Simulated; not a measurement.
# Meshes and cutoff for the phonons of MgO (P-6m2), part 2 of 3

Wanted: convergence of the phonons of MgO (P-6m2) against cost.

DFT PBEsol, scalar-relativistic, plane waves, PAW; PAW set soft_1.

So far, highest frequency on the path or at a solved wavevector (cm⁻¹): step 3 (phonons on a q mesh) 665; step 5 (k-mesh 18×18×12, q mesh 3×3×3) 665. The relaxed cell has a = 2.909, c = 2.658 Å (conventional setting).

### 6. Another k mesh, k-mesh 6×6×4, q mesh 2×2×2

The k mesh is changed to 6×6×4 on a small fixed q mesh, to find the coarsest that serves.

Contents of input.yaml:

```yaml
crystal:
  lattice:
    - [2.9093904362, 0.0, 0.0]
    - [-1.4546952181, 2.5196060273, 0.0]
    - [0.0, 0.0, 2.6575389814]
  atoms:
    - { symbol: Mg, position: [0.0, 0.0, 0.0] }
    - { symbol: O, position: [0.3333333333, 0.6666666667, 0.5] }
kpoints:
  mp_grid: { grid: [6, 6, 4] }
hamiltonian:
  xc: pbesol
  pseudopotentials: { kind: paw, paw: { folder: soft_1 }, xc_functional: pbe }
scf:
  occupations: { method: fixed }
output:
  eigenvalues: true
phonons:
  method: dfpt
  dielectric: true
  rigid_motions: translations
  qmesh: [2, 2, 2]
  temperatures: { t_max: 1000, t_step: 50 }
  qpath:
    path:
      - [[0.0, 0.0, 0.0], [0.5, 0.0, 0.0], [0.33333333, 0.33333333, 0.0], [0.0, 0.0, 0.0], [0.0, 0.0, 0.5], [0.5, 0.0, 0.5], [0.33333333, 0.33333333, 0.5], [0.0, 0.0, 0.5]]
      - [[0.5, 0.0, 0.5], [0.5, 0.0, 0.0]]
      - [[0.33333333, 0.33333333, 0.5], [0.33333333, 0.33333333, 0.0]]
    npoints: 10
```

The run is started by

```
dft run input.yaml --threads 4 --pin off --max-ram 10240MiB --backend cpu --events-out ev --progress --plain --runs-dir out
```

Numbers of over 12 decimals in the logs are rounded to 6 here.

The program printed:

```text
[...]
Crystal: 2 atoms, lattice volume = 19.481 Å³
Basis set: ecut = 420 eV, 393 PW (Γ), exchange–correlation on 40×40×36 points (8 copies of the dense FFT grid, shifted against one another)
Bands: 12, of which v1, the nominal top of the filled ones, is band 8 counted from 1 (7 counted from 0)
Symmetry: 12 space group operations
k-points: 47 of 144 (irreducible under 2 space group operations, time reversal used)
[...]
SCF iter   1: F=—  HF=-2475.223865 eV  |F-HF|=—  |Δ(HF+E_count)|=         —  Δρ=7.15e-2  dr2=5.49e-1  ethr=3.10e-3  ⟨swp⟩=4.6  Hψ=3100  notcnv=0  defer=83
[...]
SCF iter   8: F=-2475.179573 eV  HF=-2475.179573 eV  |F-HF|=4.55e-13  |Δ(HF+E_count)|=   1.12e-9  Δρ=1.58e-7  dr2=2.34e-12  ethr=1.00e-12  ⟨swp⟩=7.2  Hψ=3069  notcnv=0
SCF 1 converged in 8 iterations: F = -2475.179573 eV  dr2 = 2.34e-12
[...]
DFPT response loops at Γ: preconditioner auto → none (the input reference at scf.mixing.eps_inf says where Resta's filter doesn't serve); β = 0.50; Broyden in place of MSR1
── the response to a field inside a basis, on 10×10×10 k-points: an SCF that follows is theirs, and a resumed run solves both again ──
Bands: 9, of which v1, the nominal top of the filled ones, is band 8 counted from 1 (7 counted from 0)
k-points: 150 of 1000 (irreducible under 4 space group operations, time reversal used)
[...]
Eigensolver: Dense (150 Hₖ)
SCF iter   1: F=—  HF=-2475.193036 eV  |F-HF|=—  |Δ(HF+E_count)|=         —  Δρ=1.07e-3  dr2=1.24e-4  ethr=1.00e-1
[...]
SCF iter   5: F=-2475.193012 eV  HF=-2475.193012 eV  |F-HF|=1.66e-10  |Δ(HF+E_count)|=   3.28e-8  Δρ=1.08e-5  dr2=6.85e-9  ethr=2.12e-9
SCF 1 converged in 5 iterations: F = -2475.193012 eV  dr2 = 6.85e-9
[...]
WARN: field response: ε∞ stands inside a basis, on 10×10×10 points; the force constants stand on the 6×6×4 k-mesh, whose period is 9.07 times the interband length at k = (0.0000, 0.0000, 0.0000), direct gap 3.546 eV, under 14: take them and everything formed from them as unconverged, and compare with a denser kpoints.mp_grid
[...]
SCF converged after 8 iterations
Free energy (F): -2475.179573 eV
[...]
Internal energy: -2475.179573 eV  (E = F + TS)
E sigma→0 (E₀):  -2475.179573 eV
Fermi energy:    8.072033 eV
[...]
--- Band table (eV; the first three rows and the last of 47) ---
  k-point 0: bands = [... 4 lower, -9.4308, 7.4610, 7.4610, 7.6574, 11.2031, 19.8624, 23.7867, 23.7867]
  k-point 1: bands = [... 4 lower, -8.8898, 4.6380, 7.7130, 7.7130, 13.5025, 19.7877, 24.5377, 24.5377]
  k-point 2: bands = [... 4 lower, -8.2435, 2.5400, 7.9832, 7.9832, 16.4858, 17.2095, 25.7071, 25.7071]
  k-point 46: bands = [... 4 lower, -7.9282, 4.1398, 5.9090, 6.2513, 15.3778, 19.0767, 22.7389, 23.2747]
--- Phonons (Γ-DFPT): 4 representative perturbations + reference, on 47 of 144 k-points (Σ response iterations 14) ---
  k mesh reduced under 2 symmetry operations, with k and −k counted as one. Each operation leaves every solved perturbation unchanged. A smaller set is not considered because the run solves the response to a homogeneous field
  ASR residual: 1.356e-4 → 0.000e0 eV/Å²; symmetrization residual: 1.550e-6 eV/Å²
  ASR residual per site (eV/Å²): 1.36e-4 3.59e-5
  Γ frequencies (cm⁻¹): 0.00 0.00 0.00 326.45 326.45 336.79
  ε∞ (high-frequency dielectric tensor):
        3.445008     0.000000     0.000000
        0.000000     3.445008     0.000000
        0.000000     0.000000     3.513320
  ε⁰ (static dielectric tensor: ions relaxed, cell fixed):
       13.102450    -0.000000     0.000000
       -0.000000    13.102450     0.000000
        0.000000     0.000000    13.700438
  ε⁰ − ε∞ (ionic part):
        9.657442    -0.000000     0.000000
       -0.000000     9.657442     0.000000
        0.000000     0.000000    10.187118
  softest optical mode at Γ: 326.45 cm⁻¹; the repairs (sum rule, projections) moved no ω² at Γ by more than (1.29 cm⁻¹)²
  Born effective charges Z* (e; rows j = field, columns β = displacement):
    site 0:
         1.98271    0.00000    0.00000
        -0.00000    1.98271    0.00000
         0.00000    0.00000    2.10090
    site 1:
        -1.98271    0.00000    0.00000
         0.00000   -1.98271    0.00000
         0.00000    0.00000   -2.10090
  Z* charge neutrality: 1.130e-3 e pre-enforcement
  solved inside a basis spanned on kpoints, on 10×10×10 k-points, its susceptibility summed on 12×12×12: ε∞ is read to err by 1.3e-2, Z* by 1.7e-2 e (field_mesh: kpoints solves on kpoints); Z* is corrected for what the basis lacks
  optical modes at Γ without the LO–TO term, one row a degenerate level:
      ω (cm⁻¹)  modes    IR ((D/Å)²/amu)
        326.45      2            18.8005
        336.79      1            10.5544
  optical modes at Γ + LO–TO along q̂ = [1.0000, 0.0000, 0.0000]:
      ω (cm⁻¹)  modes    IR ((D/Å)²/amu)
        326.45      1             9.4002
        336.79      1            10.5544
        636.64      1             9.4002
  optical modes at Γ + LO–TO along q̂ = [0.0000, 1.0000, 0.0000]:
      ω (cm⁻¹)  modes    IR ((D/Å)²/amu)
        326.45      1             9.4002
        336.79      1            10.5544
        636.64      1             9.4002
  optical modes at Γ + LO–TO along q̂ = [0.0000, 0.0000, 1.0000]:
      ω (cm⁻¹)  modes    IR ((D/Å)²/amu)
        326.45      2            18.8005
        665.08      1            10.5544
--- Phonons (arbitrary-q DFPT): 4 irreducible q on the 2×2×2 mesh ---
[...]
interpolated dispersion: 94 rows × 6 modes
[...]
```

Wall time 13 s (4 threads of Arm Neoverse V1, shared host); peak memory 0.49 GiB; 46 s of CPU time.

The run finished; it serves as a test, and its numbers are not taken as the result.

### 7. Another k mesh, k-mesh 8×8×6, q mesh 2×2×2

The k mesh is changed to 8×8×6 on a small fixed q mesh, to find the coarsest that serves.

Changes to input.yaml since step 6:

```diff
@@ -9,3 +9,3 @@
 kpoints:
-  mp_grid: { grid: [6, 6, 4] }
+  mp_grid: { grid: [8, 8, 6] }
 hamiltonian:
```

The program printed:

```text
[...]
Crystal: 2 atoms, lattice volume = 19.481 Å³
Basis set: ecut = 420 eV, 393 PW (Γ), exchange–correlation on 40×40×36 points (8 copies of the dense FFT grid, shifted against one another)
Bands: 12, of which v1, the nominal top of the filled ones, is band 8 counted from 1 (7 counted from 0)
Symmetry: 12 space group operations
k-points: 114 of 384 (irreducible under 2 space group operations, time reversal used)
[...]
SCF iter   1: F=—  HF=-2475.235854 eV  |F-HF|=—  |Δ(HF+E_count)|=         —  Δρ=7.15e-2  dr2=5.49e-1  ethr=3.10e-3  ⟨swp⟩=4.6  Hψ=7470  notcnv=0  defer=197
[...]
SCF iter   8: F=-2475.190376 eV  HF=-2475.190376 eV  |F-HF|=9.09e-13  |Δ(HF+E_count)|=  7.98e-10  Δρ=1.41e-7  dr2=2.70e-12  ethr=1.00e-12  ⟨swp⟩=7.2  Hψ=7386  notcnv=0
SCF 1 converged in 8 iterations: F = -2475.190376 eV  dr2 = 2.70e-12
[...]
Bands: 9, of which v1, the nominal top of the filled ones, is band 8 counted from 1 (7 counted from 0)
k-points: 150 of 1000 (irreducible under 4 space group operations, time reversal used)
[...]
Eigensolver: Dense (150 Hₖ)
SCF iter   1: F=—  HF=-2475.192930 eV  |F-HF|=—  |Δ(HF+E_count)|=         —  Δρ=5.40e-4  dr2=7.93e-6  ethr=1.00e-1
[...]
SCF iter   4: F=-2475.192937 eV  HF=-2475.192937 eV  |F-HF|=6.74e-9  |Δ(HF+E_count)|=   2.82e-7  Δρ=1.09e-5  dr2=5.45e-9  ethr=6.60e-9
SCF 1 converged in 4 iterations: F = -2475.192937 eV  dr2 = 5.45e-9
[...]
SCF converged after 8 iterations
Free energy (F): -2475.190376 eV
[...]
Internal energy: -2475.190376 eV  (E = F + TS)
E sigma→0 (E₀):  -2475.190376 eV
Fermi energy:    8.050126 eV
[...]
--- Band table (eV; the first three rows and the last of 114) ---
  k-point 0: bands = [... 4 lower, -9.4407, 7.4506, 7.4506, 7.6448, 11.1993, 19.8600, 23.7860, 23.7860]
  k-point 1: bands = [... 4 lower, -9.1808, 5.8973, 7.5744, 7.5744, 12.5145, 20.0433, 24.1289, 24.1289]
  k-point 2: bands = [... 4 lower, -8.5937, 3.5380, 7.8349, 7.8349, 14.5347, 19.0653, 25.0466, 25.0466]
  k-point 113: bands = [... 4 lower, -7.5209, 4.1943, 5.1487, 6.3890, 14.3911, 19.9089, 21.1562, 22.3212]
[...]
ASR residual: 9.675e-5 → 0.000e0 eV/Å²; symmetrization residual: 7.018e-7 eV/Å²
  ASR residual per site (eV/Å²): 9.67e-5 7.07e-5
  Γ frequencies (cm⁻¹): 0.00 0.00 0.00 327.35 327.35 337.06
  ε∞ (high-frequency dielectric tensor):
        3.444970    -0.000000     0.000000
       -0.000000     3.444970     0.000000
        0.000000     0.000000     3.513228
  ε⁰ (static dielectric tensor: ions relaxed, cell fixed):
       13.049239    -0.000000     0.000000
       -0.000000    13.049239     0.000000
        0.000000     0.000000    13.684760
  ε⁰ − ε∞ (ionic part):
        9.604268    -0.000000     0.000000
       -0.000000     9.604268     0.000000
        0.000000     0.000000    10.171532
[...]
Born effective charges Z* (e; rows j = field, columns β = displacement):
    site 0:
         1.98271    0.00000    0.00000
        -0.00000    1.98271    0.00000
         0.00000    0.00000    2.10093
    site 1:
        -1.98271    0.00000    0.00000
         0.00000   -1.98271    0.00000
         0.00000    0.00000   -2.10093
  Z* charge neutrality: 1.140e-3 e pre-enforcement
[...]
optical modes at Γ without the LO–TO term, one row a degenerate level:
      ω (cm⁻¹)  modes    IR ((D/Å)²/amu)
        327.35      2            18.8005
        337.06      1            10.5547
  optical modes at Γ + LO–TO along q̂ = [1.0000, 0.0000, 0.0000]:
      ω (cm⁻¹)  modes    IR ((D/Å)²/amu)
        327.35      1             9.4003
        337.06      1            10.5547
        637.10      1             9.4003
  optical modes at Γ + LO–TO along q̂ = [0.0000, 1.0000, 0.0000]:
      ω (cm⁻¹)  modes    IR ((D/Å)²/amu)
        327.35      1             9.4003
        337.06      1            10.5547
        637.10      1             9.4003
  optical modes at Γ + LO–TO along q̂ = [0.0000, 0.0000, 1.0000]:
      ω (cm⁻¹)  modes    IR ((D/Å)²/amu)
        327.35      2            18.8005
        665.22      1            10.5547
--- Phonons (arbitrary-q DFPT): 4 irreducible q on the 2×2×2 mesh ---
[...]
interpolated dispersion: 94 rows × 6 modes
[...]
```

It took 17 s on 4 threads; peak memory 0.5 GiB; 63 s of CPU time.

The run finished; it serves as a test, and its numbers are not taken as the result.

### 8. Another k mesh, k-mesh 14×14×8, q mesh 2×2×2

The k mesh is changed to 14×14×8 on a small fixed q mesh, to find the coarsest that serves.

Changes to input.yaml since step 7:

```diff
@@ -9,3 +9,3 @@
 kpoints:
-  mp_grid: { grid: [8, 8, 6] }
+  mp_grid: { grid: [14, 14, 8] }
 hamiltonian:
```

The program printed:

```text
[...]
Crystal: 2 atoms, lattice volume = 19.481 Å³
Basis set: ecut = 420 eV, 393 PW (Γ), exchange–correlation on 40×40×36 points (8 copies of the dense FFT grid, shifted against one another)
Bands: 12, of which v1, the nominal top of the filled ones, is band 8 counted from 1 (7 counted from 0)
Symmetry: 12 space group operations
[...]
ω (cm⁻¹)  modes    IR ((D/Å)²/amu)
[...]
337.06      1            10.5542
        637.14      1             9.4000
  optical modes at Γ + LO–TO along q̂ = [0.0000, 0.0000, 1.0000]:
      ω (cm⁻¹)  modes    IR ((D/Å)²/amu)
        327.45      2            18.8001
        665.22      1            10.5542
--- Phonons (arbitrary-q DFPT): 4 irreducible q on the 2×2×2 mesh ---
[...]
interpolated dispersion: 94 rows × 6 modes
[...]
[key lines of the parts left out:]
SCF converged after 8 iterations
Free energy (F): -2475.191124 eV
Fermi energy:    8.054123 eV
```

Wall time 46 s (4 threads); peak memory 0.81 GiB.

A gap read on the k-mesh alone can miss the band edges.

Frequencies (cm⁻¹) solved at each irreducible wavevector; negative means imaginary. Frequencies by wavevector, by row:

| q in reciprocal lattice units | star | mode 1 | mode 2 | mode 3 | mode 4 | mode 5 | mode 6 |
| --- | --- | --- | --- | --- | --- | --- | --- |
| 0 0 0 | 1 | 0 | 0 | 0 | 327.4 | 327.4 | 337.1 |
| 0 0 -0.5 | 1 | 137.7 | 137.7 | 169.4 | 169.4 | 574.4 | 593.5 |
| 0 -0.5 0 | 3 | 106 | 227.3 | 243.8 | 355.8 | 478.1 | 543.9 |
| 0 -0.5 -0.5 | 3 | 229.9 | 263.6 | 381 | 422.4 | 460.6 | 542.3 |

The highest optical mode at the zone centre (no LO-TO term) is 337.1 cm⁻¹, +0.0 cm⁻¹ against the base run.

The log warns of the k mesh: “the force constants stand on the 14×14×8 k-mesh, whose period is 12.80 times the interband length at k = (0.0000, 0.0000, 0.0000), direct gap 3.555 eV, under 14: take them and everything formed from them as unconverged”.

### 9. Another k mesh, k-mesh 18×18×12, q mesh 2×2×2

The k mesh is changed to 18×18×12 on a small fixed q mesh, to find the coarsest that serves.

Changes to input.yaml since step 8:

```diff
@@ -9,3 +9,3 @@
 kpoints:
-  mp_grid: { grid: [14, 14, 8] }
+  mp_grid: { grid: [18, 18, 12] }
 hamiltonian:
```

The program printed:

```text
[...]
Crystal: 2 atoms, lattice volume = 19.481 Å³
Basis set: ecut = 420 eV, 393 PW (Γ), exchange–correlation on 40×40×36 points (8 copies of the dense FFT grid, shifted against one another)
Bands: 12, of which v1, the nominal top of the filled ones, is band 8 counted from 1 (7 counted from 0)
Symmetry: 12 space group operations
[...]
ω (cm⁻¹)  modes    IR ((D/Å)²/amu)
[...]
337.06      1            10.5581
        637.15      1             9.4001
  optical modes at Γ + LO–TO along q̂ = [0.0000, 0.0000, 1.0000]:
      ω (cm⁻¹)  modes    IR ((D/Å)²/amu)
        327.47      2            18.8002
        665.12      1            10.5581
--- Phonons (arbitrary-q DFPT): 4 irreducible q on the 2×2×2 mesh ---
[...]
interpolated dispersion: 94 rows × 6 modes
[...]
[key lines of the parts left out:]
SCF converged after 8 iterations
Free energy (F): -2475.191201 eV
Fermi energy:    8.057026 eV
```

Elapsed: 1.7 min, on 4 threads; peak memory 1.4 GiB.

Frequencies (cm⁻¹) solved at each irreducible wavevector; negative means imaginary. Frequencies by wavevector, by row:

| q in reciprocal lattice units | star | mode 1 | mode 2 | mode 3 | mode 4 | mode 5 | mode 6 |
| --- | --- | --- | --- | --- | --- | --- | --- |
| 0 0 0 | 1 | 0 | 0 | 0 | 327.5 | 327.5 | 337.1 |
| 0 0 -0.5 | 1 | 137.9 | 137.9 | 169.4 | 169.4 | 574.4 | 593.5 |
| 0 -0.5 0 | 3 | 106 | 227.3 | 243.8 | 355.8 | 478.1 | 543.9 |
| 0 -0.5 -0.5 | 3 | 229.9 | 263.8 | 381 | 422.4 | 460.7 | 542.3 |

The highest optical mode at the zone centre (no LO-TO term) is 337.1 cm⁻¹, +0.0 cm⁻¹ against the base run.

### 10. Another cutoff, cutoff 170 eV, k-mesh 18×18×12

The cutoff is set to 170 eV on a small fixed q mesh.

Changes to input.yaml since step 9:

```diff
@@ -19,4 +19,2 @@
   method: dfpt
-  dielectric: true
-  rigid_motions: translations
   qmesh: [2, 2, 2]
@@ -29 +27,3 @@
     npoints: 10
+basis:
+  ecutwfc: 170
```

The program printed:

```text
Warning: basis.ecutwfc = 170 eV is below the records' recommended 420 eV, and the density's cutoff is lower with it unless basis.ecutrho_ratio is high enough to keep the records' density cutoff: compare with a run at a higher cutoff
[...]
Crystal: 2 atoms, lattice volume = 19.481 Å³
Basis set: ecut = 170 eV, 95 PW (Γ), exchange–correlation on 30×30×24 points (8 copies of the dense FFT grid, shifted against one another)
Bands: 12, of which v1, the nominal top of the filled ones, is band 8 counted from 1 (7 counted from 0)
Symmetry: 12 space group operations
k-points: 259 of 3888 (time reversal used)
[...]
SCF iter   1: F=—  HF=-2458.336282 eV  |F-HF|=—  |Δ(HF+E_count)|=         —  Δρ=2.49e-1  dr2=5.19e0  ethr=3.10e-3  ⟨swp⟩=3.7  Hψ=15223  notcnv=0  defer=517
[...]
SCF iter   8: F=-2456.487799 eV  HF=-2456.487799 eV  |F-HF|=4.55e-13  |Δ(HF+E_count)|=  5.18e-11  Δρ=1.70e-7  dr2=3.06e-12  ethr=1.00e-12  ⟨swp⟩=5.3  Hψ=12636  notcnv=0
SCF 1 converged in 8 iterations: F = -2456.487799 eV  dr2 = 3.06e-12
[...]
k-points: 1037 of 3888 (irreducible under 2 space group operations, time reversal used)
[...]
SCF iter   2: F=-2456.487799 eV  HF=-2456.487799 eV  |F-HF|=0.00e0  |Δ(HF+E_count)|=  1.14e-11  Δρ=8.61e-8  dr2=5.16e-13  ethr=1.00e-12  ⟨swp⟩=4.6  Hψ=40315  notcnv=0
SCF 2 converged in 2 iterations: F = -2456.487799 eV  dr2 = 5.16e-13
[...]
SCF converged after 8 iterations
Free energy (F): -2456.487799 eV
[...]
Internal energy: -2456.487799 eV  (E = F + TS)
E sigma→0 (E₀):  -2456.487799 eV
Fermi energy:    9.490353 eV
[...]
--- Band table (eV; the first three rows and the last of 259) ---
  k-point 0: bands = [... 4 lower, -11.1452, 7.7981, 7.7981, 8.2147, 10.6210, 20.2357, 24.0816, 24.0816]
  k-point 1: bands = [... 4 lower, -11.0872, 7.5638, 7.8447, 7.8447, 11.1595, 20.3627, 24.1814, 24.1814]
  k-point 2: bands = [... 4 lower, -10.8916, 6.2378, 8.0013, 8.0013, 12.3906, 20.4886, 24.4300, 24.4300]
  k-point 258: bands = [... 4 lower, -9.5749, 4.4199, 5.3739, 5.4506, 14.4600, 18.8174, 22.0980, 23.4403]
[...]
ASR residual: 1.382e-2 → 0.000e0 eV/Å²; symmetrization residual: 2.805e-6 eV/Å²
  ASR residual per site (eV/Å²): 1.38e-2 1.12e-2
  Γ frequencies (cm⁻¹): 0.00 0.00 0.00 494.34 494.34 545.93
  Unit cell's response to a homogeneous field, on a k mesh of 18×18×12: 2 representative field directions (Σ response iterations 14)
  ε∞ (high-frequency dielectric tensor):
        4.016330     0.000000     0.000000
        0.000000     4.016330     0.000000
        0.000000     0.000000     3.936884
  ε⁰ (static dielectric tensor): not given — the deck does not say what the cell's rigid motions are, and on a molecule in a box or a wire the rigid rotations would enter the sum over the modes at Γ. For a crystal or a slab, whose only rigid motions are the translations, set phonons.rigid_motions: translations.
  Born effective charges Z* (e; rows j = field, columns β = displacement):
    site 0:
         1.95197    0.00000    0.00000
         0.00000    1.95197    0.00000
         0.00000    0.00000    2.08304
    site 1:
        -1.95197    0.00000    0.00000
         0.00000   -1.95197    0.00000
         0.00000    0.00000   -2.08304
  Z* charge neutrality: 6.466e-5 e pre-enforcement
  k-mesh period / interband length: 31.9 Å / 2.25 Å = 14.17 at k = (0.0000, 0.0000, 0.0000), direct gap 2.406 eV — 14 or more, which is no proof of convergence
  optical modes at Γ without the LO–TO term, one row a degenerate level:
      ω (cm⁻¹)  modes    IR ((D/Å)²/amu)
        494.34      2            18.2221
        545.93      1            10.3757
  optical modes at Γ + LO–TO along q̂ = [1.0000, 0.0000, 0.0000]:
      ω (cm⁻¹)  modes    IR ((D/Å)²/amu)
        494.34      1             9.1111
        545.93      1            10.3757
        701.95      1             9.1111
  optical modes at Γ + LO–TO along q̂ = [0.0000, 1.0000, 0.0000]:
      ω (cm⁻¹)  modes    IR ((D/Å)²/amu)
        494.34      1             9.1111
        545.93      1            10.3757
        701.95      1             9.1111
  optical modes at Γ + LO–TO along q̂ = [0.0000, 0.0000, 1.0000]:
      ω (cm⁻¹)  modes    IR ((D/Å)²/amu)
        494.34      2            18.2221
        765.89      1            10.3757
--- Phonons (arbitrary-q DFPT): 4 irreducible q on the 2×2×2 mesh ---
[...]
interpolated dispersion: 94 rows × 6 modes
[...]
```

Wall time 36 s (4 threads); peak memory 0.58 GiB; 2.1 min of CPU time.

The run finished; it serves as a test, and its numbers are not taken as the result.

(Part 2 of 3 ends here.)

[Logs are printed without paths, hosts, clocks, repeated set-up lines and the standing remarks that a program may print on its own settings, such as how far it seeks lower states.]

[Hosts, paths, dates, database ids (printed as entryN), source tags and the programs' standing remarks are cut or masked in the printed files.]
